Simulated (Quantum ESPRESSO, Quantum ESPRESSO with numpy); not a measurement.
# Strain and the band edges of CdTe, part 2 of 2

Wanted: volume and shear deformation potentials of CdTe, with elastic constants from the same runs.

Quantum ESPRESSO 7.5; DFT LDA, scalar-relativistic, plane waves, GBRV ultrasoft pseudopotentials.

So far. Step 6 (Ground state of the strained cell: uniform, -1 %): The run ends at a pressure of 1.74 GPa. Step 8 (Ground state of the strained cell: along z, +1 %): The run ends at a pressure of -0.29 GPa.

The database entry behind the starting cell differs from later determinations by our own check (an axis about 1.1 % short against later determinations), so it need not match the best structure at ambient conditions.

## Step 10: Ground state of the strained cell: along z, -1 %

The opposite sign, so that central differences cancel the even orders.

The cell differs from the one that the last finished run ended in (a 4.555 → 4.510 Å, b 4.555 → 4.510 Å, α 60.2 → 59.8°, β 60.2 → 59.8°, γ 59.7 → 60.3°).

The input, scf.in:

```
&CONTROL
  calculation = 'scf'
  prefix      = 'x'
  outdir      = './tmp'
  pseudo_dir  = './pseudo'
  tprnfor     = .true.
  tstress     = .true.
/
&SYSTEM
  ibrav       = 0
  nat         = 2
  ntyp        = 2
  ecutwfc     = 40.0
  ecutrho     = 240.0
  occupations = 'fixed'
  nbnd        = 11
/
&ELECTRONS
  conv_thr         = 1.0d-10
  mixing_beta      = 0.7
  electron_maxstep = 100
/
ATOMIC_SPECIES
 Cd    112.4140  Cd.upf
 Te    127.6000  Te.upf
CELL_PARAMETERS angstrom
     0.000000000    3.205000000    3.172950000
     3.205000000    0.000000000    3.172950000
     3.205000000    3.205000000    0.000000000
ATOMIC_POSITIONS crystal
 Cd     0.000000000   0.000000000   0.000000000
 Te     0.250000000   0.250000000   0.250000000
K_POINTS automatic
 6 6 6 0 0 0
```

On the command line:

```console
$ OMP_NUM_THREADS=1 mpirun -n 4 pw.x -nk 4 -in scf.in > scf.out
```

The program printed:

```text
[banner, memory and clock lines left out]
Program PWSCF v.7.5

     Message from routine setup:
     using ibrav=0 with symmetry is DISCOURAGED, use correct ibrav instead

     G-vector sticks info

     bravais-lattice index     =            0
     lattice parameter (alat)  =       8.5226  a.u.
     unit-cell volume          =     439.8918 (a.u.)^3
     number of atoms/cell      =            2
     number of atomic types    =            2
     number of electrons       =        18.00
[...]
Total force =     0.000000     Total SCF correction =     0.000000

     Computing stress (Cartesian axis) and pressure

     negative rho (up, down):  2.138E-02 0.000E+00
          total   stress  (Ry/bohr**3)                   (kbar)     P=        6.71
   0.00004164   0.00000000  -0.00000000            6.13        0.00       -0.00
   0.00000000   0.00004164  -0.00000000            0.00        6.13       -0.00
  -0.00000000  -0.00000000   0.00005349           -0.00       -0.00        7.87

     XML data file, charge density, pseudopotentials, collected wavefunctions
[key lines of the parts left out:]
!    total energy              =    -141.11183860 Ry
convergence has been achieved in  15 iterations
```

It took 6.3 s on 4 MPI ranks of Arm Neoverse V2, shared host; peak memory 0.24 GiB.

The run ends at a pressure of 0.67 GPa.

## Step 11: Strained cell: along z, -1 %

The input, bands.in:

```
&CONTROL
  verbosity = 'high'
  calculation = 'bands'
  prefix      = 'x'
  outdir      = './tmp'
  pseudo_dir  = './pseudo'
/
&SYSTEM
  nbnd = 17
  ibrav       = 0
  nat         = 2
  ntyp        = 2
  ecutwfc     = 40.0
  ecutrho     = 240.0
  occupations = 'fixed'
/
&ELECTRONS
  diago_full_acc = .true.
  diago_thr_init = 1.0d-9
  conv_thr         = 1.0d-10
  mixing_beta      = 0.7
  electron_maxstep = 100
/
ATOMIC_SPECIES
 Cd    112.4140  Cd.upf
 Te    127.6000  Te.upf
CELL_PARAMETERS angstrom
     0.000000000    3.205000000    3.172950000
     3.205000000    0.000000000    3.172950000
     3.205000000    3.205000000    0.000000000
ATOMIC_POSITIONS crystal
 Cd     0.000000000   0.000000000   0.000000000
 Te     0.250000000   0.250000000   0.250000000
K_POINTS crystal
 2
   0.000000000  0.000000000  0.000000000 1
   0.000000000  0.000000000  0.000000000 1
```

On the command line:

```console
$ OMP_NUM_THREADS=1 mpirun -n 4 pw.x -nk 4 -in bands.in > bands.out
```

The program printed:

```text
[banner, memory and clock lines left out]
Program PWSCF v.7.5

     Atomic positions and unit cell read from directory:
     ./tmp/x.save/

     Message from routine setup:
     using ibrav=0 with symmetry is DISCOURAGED, use correct ibrav instead

     Message from routine divide_et_impera:
     suboptimal parallelization: some nodes have no k-points

     G-vector sticks info

     bravais-lattice index     =            0
     lattice parameter (alat)  =       8.5226  a.u.
     unit-cell volume          =     439.8918 (a.u.)^3
     number of atoms/cell      =            2
[...]
Davidson diagonalization with overlap

     Computing kpt #:     1  of     1 on this pool

     ethr =  1.00E-09,  avg # of iterations = 58.0

     End of band structure calculation

          k = 0.0000 0.0000 0.0000 (  1893 PWs)   bands (ev):

    -6.1844  -3.0306  -3.0306  -3.0283  -2.7330  -2.7300   5.3579   5.3579
     5.3930   5.9975   9.7995   9.8028   9.8028  12.8577  14.8452  14.9922
    15.5388

          k = 0.0000 0.0000 0.0000 (  1893 PWs)   bands (ev):

    -6.1844  -3.0306  -3.0306  -3.0283  -2.7330  -2.7300   5.3579   5.3579
     5.3930   5.9975   9.7995   9.8028   9.8028  12.8577  14.8452  14.9922
    15.5388

     XML data file, pseudopotentials, collected wavefunctions
```

Wall time 1.4 s (4 MPI ranks); peak memory 0.24 GiB.

From the highest filled level of the list; bands 1 to 9 are filled. Levels at the listed points:

```csv
k1,k2,k3,band 7 (eV),band 8 (eV),band 9 (eV),band 10 (eV),band 11 (eV),band 12 (eV)
0,0,0,-0.0351,-0.0351,0,0.6045,4.406,4.41
0,0,0,-0.0351,-0.0351,0,0.6045,4.406,4.41
```

## Step 12: Ground state of the strained cell: shear along [111], +1 %

A shear along [111] gives the trigonal potential and C44. The ions follow it, since the sublattices can shift against each other.

The cell differs from the one that the last finished run ended in (a 4.510 → 4.578 Å, b 4.510 → 4.578 Å, c 4.533 → 4.578 Å, α 59.8 → 58.7°, β 59.8 → 58.7°, γ 60.3 → 58.7°).

The input, relax.in:

```
&CONTROL
  calculation   = 'relax'
  prefix        = 'x'
  outdir        = './tmp'
  pseudo_dir    = './pseudo'
  tprnfor       = .true.
  tstress       = .true.
  forc_conv_thr = 1.5d-04
  etot_conv_thr = 1.0d-06
  nstep         = 40
/
&SYSTEM
  ibrav       = 0
  nat         = 2
  ntyp        = 2
  ecutwfc     = 40.0
  ecutrho     = 240.0
  occupations = 'fixed'
  nbnd        = 11
/
&ELECTRONS
  conv_thr         = 1.0d-10
  mixing_beta      = 0.7
  electron_maxstep = 100
/
&IONS
/
ATOMIC_SPECIES
 Cd    112.4140  Cd.upf
 Te    127.6000  Te.upf
CELL_PARAMETERS angstrom
     0.064100000    3.237050000    3.237050000
     3.237050000    0.064100000    3.237050000
     3.237050000    3.237050000    0.064100000
ATOMIC_POSITIONS crystal
 Cd     0.000000000   0.000000000   0.000000000
 Te     0.250000000   0.250000000   0.250000000
K_POINTS automatic
 6 6 6 0 0 0
```

On the command line:

```console
$ OMP_NUM_THREADS=1 mpirun -n 4 pw.x -nk 4 -in relax.in > relax.out
```

The program printed:

```text
[banner, memory and clock lines left out]
Program PWSCF v.7.5

     Message from routine setup:
     using ibrav=0 with symmetry is DISCOURAGED, use correct ibrav instead

     G-vector sticks info

     bravais-lattice index     =            0
     lattice parameter (alat)  =       8.6518  a.u.
     unit-cell volume          =     444.2028 (a.u.)^3
     number of atoms/cell      =            2
     number of atomic types    =            2
     number of electrons       =        18.00
[...]
Gradient error          =      2.8E-06 Ry/Bohr

     bfgs converged in   6 scf cycles and   5 bfgs steps
     (criteria: energy <  1.0E-06 Ry, force <  1.5E-04 Ry/Bohr)

     End of BFGS Geometry Optimization

     Final energy             =    -141.1116424999 Ry

     File ./tmp/x.bfgs deleted, as requested
Begin final coordinates

ATOMIC_POSITIONS (crystal)
Cd               0.0020174329        0.0020174329        0.0020174329
Te               0.2479825671        0.2479825671        0.2479825671
End final coordinates

     XML data file, charge density, pseudopotentials, collected wavefunctions
[key lines of the parts left out:]
!    total energy              =    -141.11164250 Ry
convergence has been achieved in   6 iterations
```

The job ended after 21 s (4 MPI ranks; peak memory 0.24 GiB; 84 s of CPU time).

The relaxation ends 2.5 meV an atom lower, with a largest force of 1.2e-4 eV/Å.

## Step 13: Strained cell: shear along [111], +1 %

The input, bands.in:

```
&CONTROL
  verbosity = 'high'
  calculation   = 'bands'
  prefix        = 'x'
  outdir        = './tmp'
  pseudo_dir    = './pseudo'
/
&SYSTEM
  nbnd = 17
  ibrav       = 0
  nat         = 2
  ntyp        = 2
  ecutwfc     = 40.0
  ecutrho     = 240.0
  occupations = 'fixed'
/
&ELECTRONS
  diago_full_acc = .true.
  diago_thr_init = 1.0d-9
  conv_thr         = 1.0d-10
  mixing_beta      = 0.7
  electron_maxstep = 100
/
ATOMIC_SPECIES
 Cd    112.4140  Cd.upf
 Te    127.6000  Te.upf
CELL_PARAMETERS angstrom
     0.064100000    3.237050000    3.237050000
     3.237050000    0.064100000    3.237050000
     3.237050000    3.237050000    0.064100000
ATOMIC_POSITIONS crystal
 Cd     0.002017433   0.002017433   0.002017433
 Te     0.247982567   0.247982567   0.247982567
K_POINTS crystal
 2
   0.000000000  0.000000000  0.000000000 1
   0.000000000  0.000000000  0.000000000 1
```

On the command line:

```console
$ OMP_NUM_THREADS=1 mpirun -n 4 pw.x -nk 4 -in bands.in > bands.out
```

The program printed:

```text
[banner, memory and clock lines left out]
Program PWSCF v.7.5

     Atomic positions and unit cell read from directory:
     ./tmp/x.save/

     Message from routine setup:
     using ibrav=0 with symmetry is DISCOURAGED, use correct ibrav instead

     Message from routine divide_et_impera:
     suboptimal parallelization: some nodes have no k-points

     G-vector sticks info

     bravais-lattice index     =            0
     lattice parameter (alat)  =       8.6518  a.u.
     unit-cell volume          =     444.2028 (a.u.)^3
     number of atoms/cell      =            2
[...]
Davidson diagonalization with overlap

     Computing kpt #:     1  of     1 on this pool

     ethr =  1.00E-09,  avg # of iterations = 60.0

     End of band structure calculation

          k = 0.0000 0.0000 0.0000 (  1887 PWs)   bands (ev):

    -6.2437  -3.1182  -3.1082  -3.1082  -2.8221  -2.8221   5.1259   5.3050
     5.3050   5.8367   9.5223   9.7872   9.7872  12.7251  14.7771  14.7771
    15.4056

          k = 0.0000 0.0000 0.0000 (  1887 PWs)   bands (ev):

    -6.2437  -3.1182  -3.1082  -3.1082  -2.8221  -2.8221   5.1259   5.3050
     5.3050   5.8367   9.5223   9.7872   9.7872  12.7251  14.7771  14.7771
    15.4056

     XML data file, pseudopotentials, collected wavefunctions
```

It took 1.4 s on 4 MPI ranks; peak memory 0.24 GiB.

From the highest filled level of the list; bands 1 to 9 are filled. Levels at the listed points:

```csv
k1,k2,k3,band 7 (eV),band 8 (eV),band 9 (eV),band 10 (eV),band 11 (eV),band 12 (eV)
0,0,0,-0.179,0,0,0.5318,4.217,4.482
0,0,0,-0.179,0,0,0.5318,4.217,4.482
```

## Step 14: Ground state of the strained cell: shear along [111], -1 %

The opposite sign, so that central differences cancel the even orders.

The cell differs from the one that the last finished run ended in (a 4.578 → 4.488 Å, b 4.578 → 4.488 Å, c 4.578 → 4.488 Å, α 58.7 → 61.3°, β 58.7 → 61.3°, γ 58.7 → 61.3°).

Changes to relax.in since step 12:

```diff
@@ -31,5 +31,5 @@
 CELL_PARAMETERS angstrom
-     0.064100000    3.237050000    3.237050000
-     3.237050000    0.064100000    3.237050000
-     3.237050000    3.237050000    0.064100000
+    -0.064100000    3.172950000    3.172950000
+     3.172950000   -0.064100000    3.172950000
+     3.172950000    3.172950000   -0.064100000
 ATOMIC_POSITIONS crystal
```

On the command line:

```console
$ OMP_NUM_THREADS=1 mpirun -n 4 pw.x -nk 4 -in relax.in > relax.out
```

The program printed:

```text
[banner, memory and clock lines left out]
Program PWSCF v.7.5

     Message from routine setup:
     using ibrav=0 with symmetry is DISCOURAGED, use correct ibrav instead

     G-vector sticks info

     bravais-lattice index     =            0
     lattice parameter (alat)  =       8.4805  a.u.
     unit-cell volume          =     444.2010 (a.u.)^3
     number of atoms/cell      =            2
     number of atomic types    =            2
     number of electrons       =        18.00
[...]
Gradient error          =      1.6E-06 Ry/Bohr

     bfgs converged in   6 scf cycles and   5 bfgs steps
     (criteria: energy <  1.0E-06 Ry, force <  1.5E-04 Ry/Bohr)

     End of BFGS Geometry Optimization

     Final energy             =    -141.1116523577 Ry

     File ./tmp/x.bfgs deleted, as requested
Begin final coordinates

ATOMIC_POSITIONS (crystal)
Cd              -0.0021673278       -0.0021673278       -0.0021673278
Te               0.2521673278        0.2521673278        0.2521673278
End final coordinates

     XML data file, charge density, pseudopotentials, collected wavefunctions
[key lines of the parts left out:]
!    total energy              =    -141.11165236 Ry
convergence has been achieved in   5 iterations
```

Run time: 19 s. Hardware: 4 MPI ranks; peak memory 0.24 GiB; 77 s of CPU time.

The relaxation ends 3.0 meV an atom lower, with a largest force of 7.1e-5 eV/Å.

## Step 15: Strained cell: shear along [111], -1 %

Changes to bands.in since step 13:

```diff
@@ -27,8 +27,8 @@
 CELL_PARAMETERS angstrom
-     0.064100000    3.237050000    3.237050000
-     3.237050000    0.064100000    3.237050000
-     3.237050000    3.237050000    0.064100000
+    -0.064100000    3.172950000    3.172950000
+     3.172950000   -0.064100000    3.172950000
+     3.172950000    3.172950000   -0.064100000
 ATOMIC_POSITIONS crystal
- Cd     0.002017433   0.002017433   0.002017433
- Te     0.247982567   0.247982567   0.247982567
+ Cd    -0.002167328  -0.002167328  -0.002167328
+ Te     0.252167328   0.252167328   0.252167328
 K_POINTS crystal
```

On the command line:

```console
$ OMP_NUM_THREADS=1 mpirun -n 4 pw.x -nk 4 -in bands.in > bands.out
```

The program printed:

```text
[banner, memory and clock lines left out]
Program PWSCF v.7.5

     Atomic positions and unit cell read from directory:
     ./tmp/x.save/

     Message from routine setup:
     using ibrav=0 with symmetry is DISCOURAGED, use correct ibrav instead

     Message from routine divide_et_impera:
     suboptimal parallelization: some nodes have no k-points

     G-vector sticks info

     bravais-lattice index     =            0
     lattice parameter (alat)  =       8.4805  a.u.
     unit-cell volume          =     444.2010 (a.u.)^3
     number of atoms/cell      =            2
[...]
Davidson diagonalization with overlap

     Computing kpt #:     1  of     1 on this pool

     ethr =  1.00E-09,  avg # of iterations = 61.0

     End of band structure calculation

          k = 0.0000 0.0000 0.0000 (  1873 PWs)   bands (ev):

    -6.2437  -3.1149  -3.1149  -3.1042  -2.8219  -2.8219   5.1954   5.1954
     5.3414   5.8411   9.5984   9.5984   9.8992  12.7256  14.7761  14.7761
    15.4416

          k = 0.0000 0.0000 0.0000 (  1873 PWs)   bands (ev):

    -6.2437  -3.1149  -3.1149  -3.1042  -2.8219  -2.8219   5.1954   5.1954
     5.3414   5.8411   9.5984   9.5984   9.8992  12.7256  14.7761  14.7761
    15.4416

     XML data file, pseudopotentials, collected wavefunctions
```

Elapsed: 1.5 s, on 4 MPI ranks; peak memory 0.24 GiB; 5.5 s of CPU time.

From the highest filled level of the list; bands 1 to 9 are filled. Levels at the listed points:

```
k1  k2  k3  band 7 (eV)  band 8 (eV)  band 9 (eV)  band 10 (eV)  band 11 (eV)  band 12 (eV)
 0   0   0       -0.146       -0.146            0        0.4997         4.257         4.257
 0   0   0       -0.146       -0.146            0        0.4997         4.257         4.257
```

## Step 16: Deformation potentials

Levels of different cells share no zero. Differences between bands need none; single edges are taken against the potential at the nuclei.

This step: DFT LDA, scalar-relativistic, plane waves, GBRV ultrasoft pseudopotentials (Quantum ESPRESSO with numpy post-processing).

This step gave:

```
bulk modulus                            : 48.3 GPa
conduction volume potential             : -5.252 eV, from the electrostatic potential at the nuclei
valence volume potential                : -2.263 eV, from the electrostatic potential at the nuclei
C11                                     : 60.4 GPa
C12                                     : 42.2 GPa
C44                                     : 21.2 GPa
shear deformation potential b           : -1.175 eV (Bir-Pikus, valence band at Γ)
shear deformation potential d           : -3.128 eV (Bir-Pikus, valence band at Γ)
effective acoustic potentials           : 5.25, 5.66 eV, electrons and holes, as the scattering model takes them: the volume part, with a shear part where a uniaxial potential or b and d were obtained; below cubic symmetry the r.m.s. over the strain directions that were run, each counted once
volume deformation potential of the gap : -2.988 eV, dE_gap/dlnV
pressure coefficient of the gap         : 61.9 meV/GPa
```

Central differences at +-0.01; hydro per unit volume strain; trig: xy = yz = xz; mean over a degenerate set; potential at the nuclei: smooth potential under a Gaussian of 0.2 Å, mean over atoms; neither reference gives absolute potentials. Deformation, by row:

| strain | band | point | kx (Å⁻¹) | ky (Å⁻¹) | kz (Å⁻¹) | dE/d(strain), from the electrostatic potential at the nuclei (eV) | the same from the deepest semicore band (eV) | lowest branch less the mean (eV) | highest branch less the mean (eV) |
| --- | --- | --- | --- | --- | --- | --- | --- | --- | --- |
| hydro | conduction | Γ | 0 | 0 | 0 | -5.252 | - | - | - |
| hydro | valence | Γ | 0 | 0 | 0 | -2.263 | - | 0 | 0 |
| zz | conduction | Γ | 0 | 0 | 0 | -5.248 | - | - | - |
| zz | valence | Γ | 0 | 0 | 0 | -2.256 | - | -2.351 | 1.175 |
| trig | conduction | Γ | 0 | 0 | 0 | -0.218 | - | - | - |
| trig | valence | Γ | 0 | 0 | 0 | 0.063 | - | -10.84 | 5.417 |

One per cent more volume, by uniform scaling, moves the gap of 0.60 eV by -30 meV.

## Step 17: Outcome

```
bulk modulus                            : 48.3 GPa
conduction volume potential             : -5.252 eV, from the electrostatic potential at the nuclei
valence volume potential                : -2.263 eV, from the electrostatic potential at the nuclei
C11                                     : 60.4 GPa
C12                                     : 42.2 GPa
C44                                     : 21.2 GPa
shear deformation potential b           : -1.175 eV (Bir-Pikus, valence band at Γ)
shear deformation potential d           : -3.128 eV (Bir-Pikus, valence band at Γ)
effective acoustic potentials           : 5.25, 5.66 eV, electrons and holes, as the scattering model takes them: the volume part, with a shear part where a uniaxial potential or b and d were obtained; below cubic symmetry the r.m.s. over the strain directions that were run, each counted once
volume deformation potential of the gap : -2.988 eV, dE_gap/dlnV
pressure coefficient of the gap         : 61.9 meV/GPa
```

The gap changes by -2.99 eV per unit of uniform volume strain, and by 62 meV per GPa of hydrostatic pressure. Uniform shrinking of the cell opens the gap. Differences between bands need no reference. Shifts of a single edge depend on the reference, and the one used here is not absolute. Spin–orbit coupling is left out, which can shift and split bands of the heavier elements.

[Launcher and loader lines and one remark on files are left out of these logs.]

[Logs are printed without paths, hosts, clocks, repeated set-up lines and the standing remarks that a program may print on its own settings, such as how far it seeks lower states.]

[Hosts, paths, dates, database ids (printed as entryN), source tags and the programs' standing remarks are cut or masked in the printed files.]
